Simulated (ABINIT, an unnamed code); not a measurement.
An input for ABINIT 10.8.3.22 (patched build) (Ca2Si (Fm-3m)):

```
acell 3*1.0 Angstrom
rprim 
  -0.000000000000 3.585232820000 3.585232820000
  3.585232820000 -0.000000000000 3.585232820000
  3.585232820000 3.585232820000 -0.000000000000
ntypat 2
znucl 20 14
natom 3
typat 1 1 2
xred 
  0.750000000000 0.750000000000 0.750000000000
  0.250000000000 0.250000000000 0.250000000000
  0.000000000000 0.000000000000 0.000000000000
pp_dirpath "pseudos"
pseudos "Ca.upf, Si.upf"
ecut 30
ngkpt 6 6 6
nshiftk 1
shiftk 0 0 0
kptopt 1
chksymbreak 0
nband 17
occopt 1
tolvrs 1e-10
nstep 60
prtwf 0
optforces 0
optstress 0
indata_prefix "in"
outdata_prefix "out"
tmpdata_prefix "tmp"
```

```sh
abinit run.abi > log
```

Q: Estimate wall time and host memory on 1 MPI rank of Arm Neoverse V2, shared host.

It took 47 s; on shared hardware allow 24 s to 94 s. Peak host memory was 0.1 GiB.

[Paths, hosts, dates, memory and timing lines, banners, echoed tables and standing remarks are left out of the program output.]

[Logs are printed without paths, hosts, clocks, repeated set-up lines and the standing remarks that a program may print on its own settings, such as how far it seeks lower states.]

[Runs of the session that timed out or met a known fault of the program may be left out.]

[Hosts, paths, dates, database ids (printed as entryN), source tags and the programs' standing remarks are cut or masked in the printed files.]

[G0W0 gaps are taken among the corrected bands and points alone; a level outside them can change the order at an edge.]

[Where the unnamed code stands beside ABINIT at settings called matched, ABINIT's density can come from a denser mesh and the files from another edition; pairs whose starting gaps differed by over 0.03 eV were left out, so agreement reads better than it is.]
